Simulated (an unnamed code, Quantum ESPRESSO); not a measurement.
# Optical response of a layer of SnSeS (model structure), part 4 of 4

Aim: how much light one layer of SnSeS (model structure) absorbs, and at which energies. The cell was made here by substitution or stacking, whether or not such a phase is known. The cell is first relaxed with the unnamed code.

Quantum ESPRESSO 7.5; DFT, PBE, plane waves with norm-conserving potentials (PseudoDojo), scalar-relativistic, independent-particle optical response without local fields and without the non-local commutator.

So far. Step 3 (Ground state): There is a gap, 1.05 eV on this mesh (points off the mesh can give less), so no carriers' term is needed.

### Step 5. Bands on the whole mesh, 17×17×1

The response needs many more empty bands than the density does.

This step: DFT, PBE, plane waves with norm-conserving potentials (PseudoDojo), scalar-relativistic, bands at fixed density (Quantum ESPRESSO 7.5).

nscf.in

```
&control
  calculation = 'nscf'
  prefix = 'x'
  outdir = './tmp'
  pseudo_dir = './'
/
&system
  ibrav = 0
  nat = 3
  ntyp = 3
  ecutwfc = 70
  occupations = 'fixed'
  nbnd = 51
  nosym = .true.
  noinv = .true.
/
&electrons
  conv_thr = 1e-09
  electron_maxstep = 100
  diago_full_acc = .true.
/
ATOMIC_SPECIES
  Sn 1.0 Sn.upf
  Se 1.0 Se.upf
  S 1.0 S.upf
CELL_PARAMETERS angstrom
  3.784892795204 0.000000003267 0.000000000000
  -1.892446400431 3.277813309614 0.000000000000
  0.000000000000 0.000000000000 18.920309110000
ATOMIC_POSITIONS crystal
  Sn 1.000000000000 0.000000000000 0.495857051600
  Se 0.666666666667 0.333333333333 0.581205926900
  S 0.333333333333 0.666666666667 0.418794073100
K_POINTS automatic
  17 17 1 0 0 0
```

Command:

```
$ mpirun -n 4 pw.x -nk 4 -in nscf.in
```

Output:

```text
[banner, memory and clock lines left out]

     Atomic positions and unit cell read from directory:

     G-vector sticks info

     bravais-lattice index     =            0
     lattice parameter (alat)  =       7.1524  a.u.
     unit-cell volume          =    1584.0272 (a.u.)^3
     number of atoms/cell      =            3
     number of atomic types    =            3
     number of electrons       =        36.00
     number of Kohn-Sham states=           51
     kinetic-energy cutoff     =      70.0000  Ry
     charge density cutoff     =     280.0000  Ry
     Exchange-correlation= PBE
                           (   1   4   3   4   0   0   0)

     celldm(1)=   7.152411  celldm(2)=   0.000000  celldm(3)=   0.000000
     celldm(4)=   0.000000  celldm(5)=   0.000000  celldm(6)=   0.000000

     crystal axes: (cart. coord. in units of alat)
               a(1) = (   1.000000   0.000000   0.000000 )
               a(2) = (  -0.500000   0.866025   0.000000 )
               a(3) = (   0.000000   0.000000   4.998902 )

     reciprocal axes: (cart. coord. in units 2 pi/alat)
               b(1) = (  1.000000  0.577350 -0.000000 )
               b(2) = ( -0.000000  1.154701  0.000000 )
               b(3) = (  0.000000 -0.000000  0.200044 )

     ./Sn.upf
     Pseudo is Norm-conserving + core correction, Zval = 14.0
     Generated using ONCVPSP code by D. R. Hamann
     Using radial grid of 1628 points,  6 beta functions with:
                l(1) =   0
                l(2) =   0
                l(3) =   1
                l(4) =   1
                l(5) =   2
                l(6) =   2

     ./Se.upf
     Pseudo is Norm-conserving + core correction, Zval = 16.0
     Generated using ONCVPSP code by D. R. Hamann
     Using radial grid of 1214 points,  6 beta functions with:
                l(1) =   0
                l(2) =   0
                l(3) =   1
                l(4) =   1
                l(5) =   2
                l(6) =   2

     ./S.upf
     Pseudo is Norm-conserving + core correction, Zval =  6.0
     Generated using ONCVPSP code by D. R. Hamann
     Using radial grid of 1146 points,  6 beta functions with:
                l(1) =   0
                l(2) =   0
                l(3) =   1
                l(4) =   1
                l(5) =   2
                l(6) =   2

     atomic species   valence    mass     pseudopotential
     Sn               14.00     1.00000     Sn( 1.00)
     Se               16.00     1.00000     Se( 1.00)
     S                 6.00     1.00000     S ( 1.00)

     No symmetry found

   Cartesian axes

     site n.     atom                  positions (alat units)
         1        Sn     tau(   1) = (   1.0000000   0.0000000   2.4787409  )
         2        Se     tau(   2) = (   0.5000000   0.2886751   2.9053916  )
         3        S      tau(   3) = (  -0.0000000   0.5773503   2.0935106  )

     number of k points=   289

     Number of k-points >= 100: set verbosity='high' to print them.

     Dense  grid:   125093 G-vectors     FFT dimensions: (  40,  40, 192)

     The potential is recalculated from file :

     Starting wfcs are   22 randomized atomic wfcs +   29 random wfcs

     Band Structure Calculation
     Davidson diagonalization with overlap
     c_bands:  1 eigenvalues not converged
     c_bands:  1 eigenvalues not converged
     c_bands:  1 eigenvalues not converged

     ethr =  2.78E-12,  avg # of iterations = 60.9

     End of band structure calculation

     Number of k-points >= 100: set verbosity='high' to print the bands.

     highest occupied, lowest unoccupied level (ev):    -1.9373   -0.9652

     XML data file, pseudopotentials, collected wavefunctions

[... left out ...]
nverged
     c_bands:  1 eigenvalues not converged

     ethr =  2.78E-12,  avg # of iterations = 60.9

     End of band structure calculation

     Number of k-points >= 100: set verbosity='high' to print the bands.

     highest occupied, lowest unoccupied level (ev):    -1.9373   -0.9652

     XML data file, pseudopotentials, collected wavefunctions

```

### Step 6. Dielectric function

The spectrum is a sum over vertical transitions between filled and empty bands at the fixed density, so many empty bands are needed.

This step: DFT, PBE, plane waves with norm-conserving potentials (PseudoDojo), scalar-relativistic, independent-particle optical response without local fields and without the non-local commutator (Quantum ESPRESSO 7.5).

epsilon.in

```
&inputpp
  prefix = 'x'
  outdir = './tmp'
  calculation = 'eps'
/
&energy_grid
  smeartype = 'gauss'
  intersmear = 0.2
  wmin = 0.0
  wmax = 15
  nw = 500
/
```

Command:

```
$ mpirun -n 4 epsilon.x -nk 4 -in epsilon.in
```

Output:

```text
[banner, memory and clock lines left out]

     Broadcasting variables...

     IMPORTANT: XC functional enforced from input :
     Exchange-correlation= PBE
                           (   1   4   3   4   0   0   0)
     Any further DFT definition will be discarded

     G-vector sticks info

     Fermi energy [eV] is: -1.93729
     The system is a dielectric...
     metallic system: redefining wmin =     0.000000

     Performing eps calculation...

     xx,yy,zz plasmon frequences [eV] are:     8.657826435    8.657826435    8.618799161
```

Read-outs, printed or worked out from the files:

* static polarisability along x: 4.077 Å
* strongest absorbance peak: 4.911 eV
* peak absorbance: 18.54 %

Some rows of epsi_x.dat:

```text
# energy grid [eV]     epsi_x  epsi_y  epsi_z
#
    0.120240481    0.005110159    0.005110159    0.001747681
    0.841683367    0.047394485    0.047394485    0.013456475
    1.563126253    0.489450941    0.489450941    0.037085010
    2.284569138    0.885527394    0.885527394    0.127878384
    3.006012024    1.944354302    1.944354302    0.785090678
    3.727454910    5.100396206    5.100396206    1.919004127
    4.448897796    3.594008295    3.594008295    0.921488106
    5.170340681    2.935670128    2.935670128    3.492754545
    5.891783567    2.513416372    2.513416372    4.113174522
    6.613226453    2.461538465    2.461538465    3.301200942
    7.334669339    0.963730407    0.963730407    1.194656631
    8.056112224    0.904881780    0.904881780    1.098970057
    8.777555110    1.445874641    1.445874641    0.964215206
    9.498997996    0.799142544    0.799142544    1.027820880
   10.220440882    0.603317082    0.603317082    1.000809637
   10.941883768    0.514036658    0.514036658    0.654683384
   11.663326653    0.550409314    0.550409314    0.461004153
   12.384769539    0.447418915    0.447418915    0.439409508
   13.106212425    0.353766011    0.353766011    0.290118184
   13.827655311    0.301380561    0.301380561    0.301938730
   14.549098196    0.227058736    0.227058736    0.253666405
```

The absorbance of the free sheet, E ∥ x or y has structure finer than the step of the table below, so its rows give means over 0.5 eV, whole bins alone (the curve runs from 0 to 15 eV). Peaks (eV: height): 3.67: 16.5, 4.90: 18.5, 6.37: 14.8, 8.63: 12.8.

Values under the direct gap are tails of Lorentzian lines. Table of absorbance of the free sheet, E ∥ x or y by photon energy; means over each step:

```csv
photon energy (eV),"absorbance of the free sheet, E ∥ x or y (%)"
0.5,0.0125
1.0,0.0757
1.5,0.654
2.0,1.70
2.5,2.97
3.0,5.20
3.5,13.0
4.0,12.0
4.5,15.0
5.0,15.2
5.5,12.7
6.0,13.1
6.5,13.5
7.0,7.83
7.5,5.90
8.0,6.21
8.5,10.4
9.0,9.78
9.5,7.17
10.0,6.64
10.5,4.96
11.0,5.54
11.5,5.40
12.0,5.10
12.5,4.99
13.0,4.42
13.5,4.24
14.0,3.52
14.5,3.21
```

The Im polarisability per area, E ∥ x or y has structure finer than the step of the table below, so its rows give means over 0.5 eV, whole bins alone (the curve runs from 0 to 15 eV). Peaks (eV: height): 3.64: 8.60, 4.90: 7.37, 8.63: 2.69.

Values under the direct gap are tails of Lorentzian lines. Table of Im polarisability per area, E ∥ x or y by photon energy; means over each step:

```csv
photon energy (eV),"Im polarisability per area, E ∥ x or y (Å)"
0.5,0.0357
1.0,0.113
1.5,0.664
2.0,1.35
2.5,1.91
3.0,2.88
3.5,6.77
4.0,5.40
4.5,6.20
5.0,5.74
5.5,4.18
6.0,3.96
6.5,3.83
7.0,1.93
7.5,1.32
8.0,1.30
8.5,2.16
9.0,1.90
9.5,1.28
10.0,1.12
10.5,0.782
11.0,0.838
11.5,0.781
12.0,0.706
12.5,0.661
13.0,0.560
13.5,0.516
14.0,0.411
14.5,0.360
```

Re polarisability per area, E ∥ x or y against photon energy:

```csv
photon energy (eV),"Re polarisability per area, E ∥ x or y (Å)"
0.0,4.08
0.5,4.16
1.0,4.46
1.5,5.07
2.0,5.11
2.5,5.58
3.0,5.79
3.5,6.12
4.0,1.18
4.5,2.40
5.0,-1.93
5.5,-0.705
6.0,-0.694
6.5,-2.08
7.0,-2.25
7.5,-1.47
8.0,-0.625
8.5,-0.122
9.0,-1.53
9.5,-1.42
10.0,-1.35
10.5,-1.03
11.0,-0.882
11.5,-0.857
12.0,-0.999
12.5,-0.842
13.0,-0.875
13.5,-0.808
14.0,-0.817
14.5,-0.753
15.0,-0.699
```

### Step 7. Outcome

```json
{
  "static polarisability along x": "4.08 Å",
  "strongest absorbance peak": "4.91 eV",
  "peak absorbance": "18.5 %"
}
```

In words: At this level (PBE, independent particles) the SnSeS sheet has a static in-plane polarisability of 4.08 Å and absorbs 1.9 % of green light at normal incidence. In the base run the highest peak of the absorbance is 18.5 % of normally incident light, at 4.91 eV (E ∥ x, up to 15 eV). Excitons and phonon-assisted transitions are missing, and so are local fields; PBE gaps are as a rule too small, which pulls the onset down and the polarisability up. Spin-orbit coupling is left out although heavy atoms are present. epsilon.x leaves out the commutator of the non-local potential, so its intensities are off, as a rule too high. The sum runs over mesh points, so small or evenly spaced maxima can still be ripples of the mesh. In the base run the cell is 18.9 Å high, and the in-plane polarisability is (ε − 1) times that height over 4π; a run in another cell uses its own height. The mesh misses the corner K of the hexagonal zone, so gaps read from it can be too wide where band edges lie there.

[Machine, clock, banner and «Message from routine» lines are left out of the logs.]

[Logs are printed without paths, hosts, clocks, repeated set-up lines and the standing remarks that a program may print on its own settings, such as how far it seeks lower states.]

[Hosts, paths, dates, database ids (printed as entryN), source tags and the programs' standing remarks are cut or masked in the printed files.]
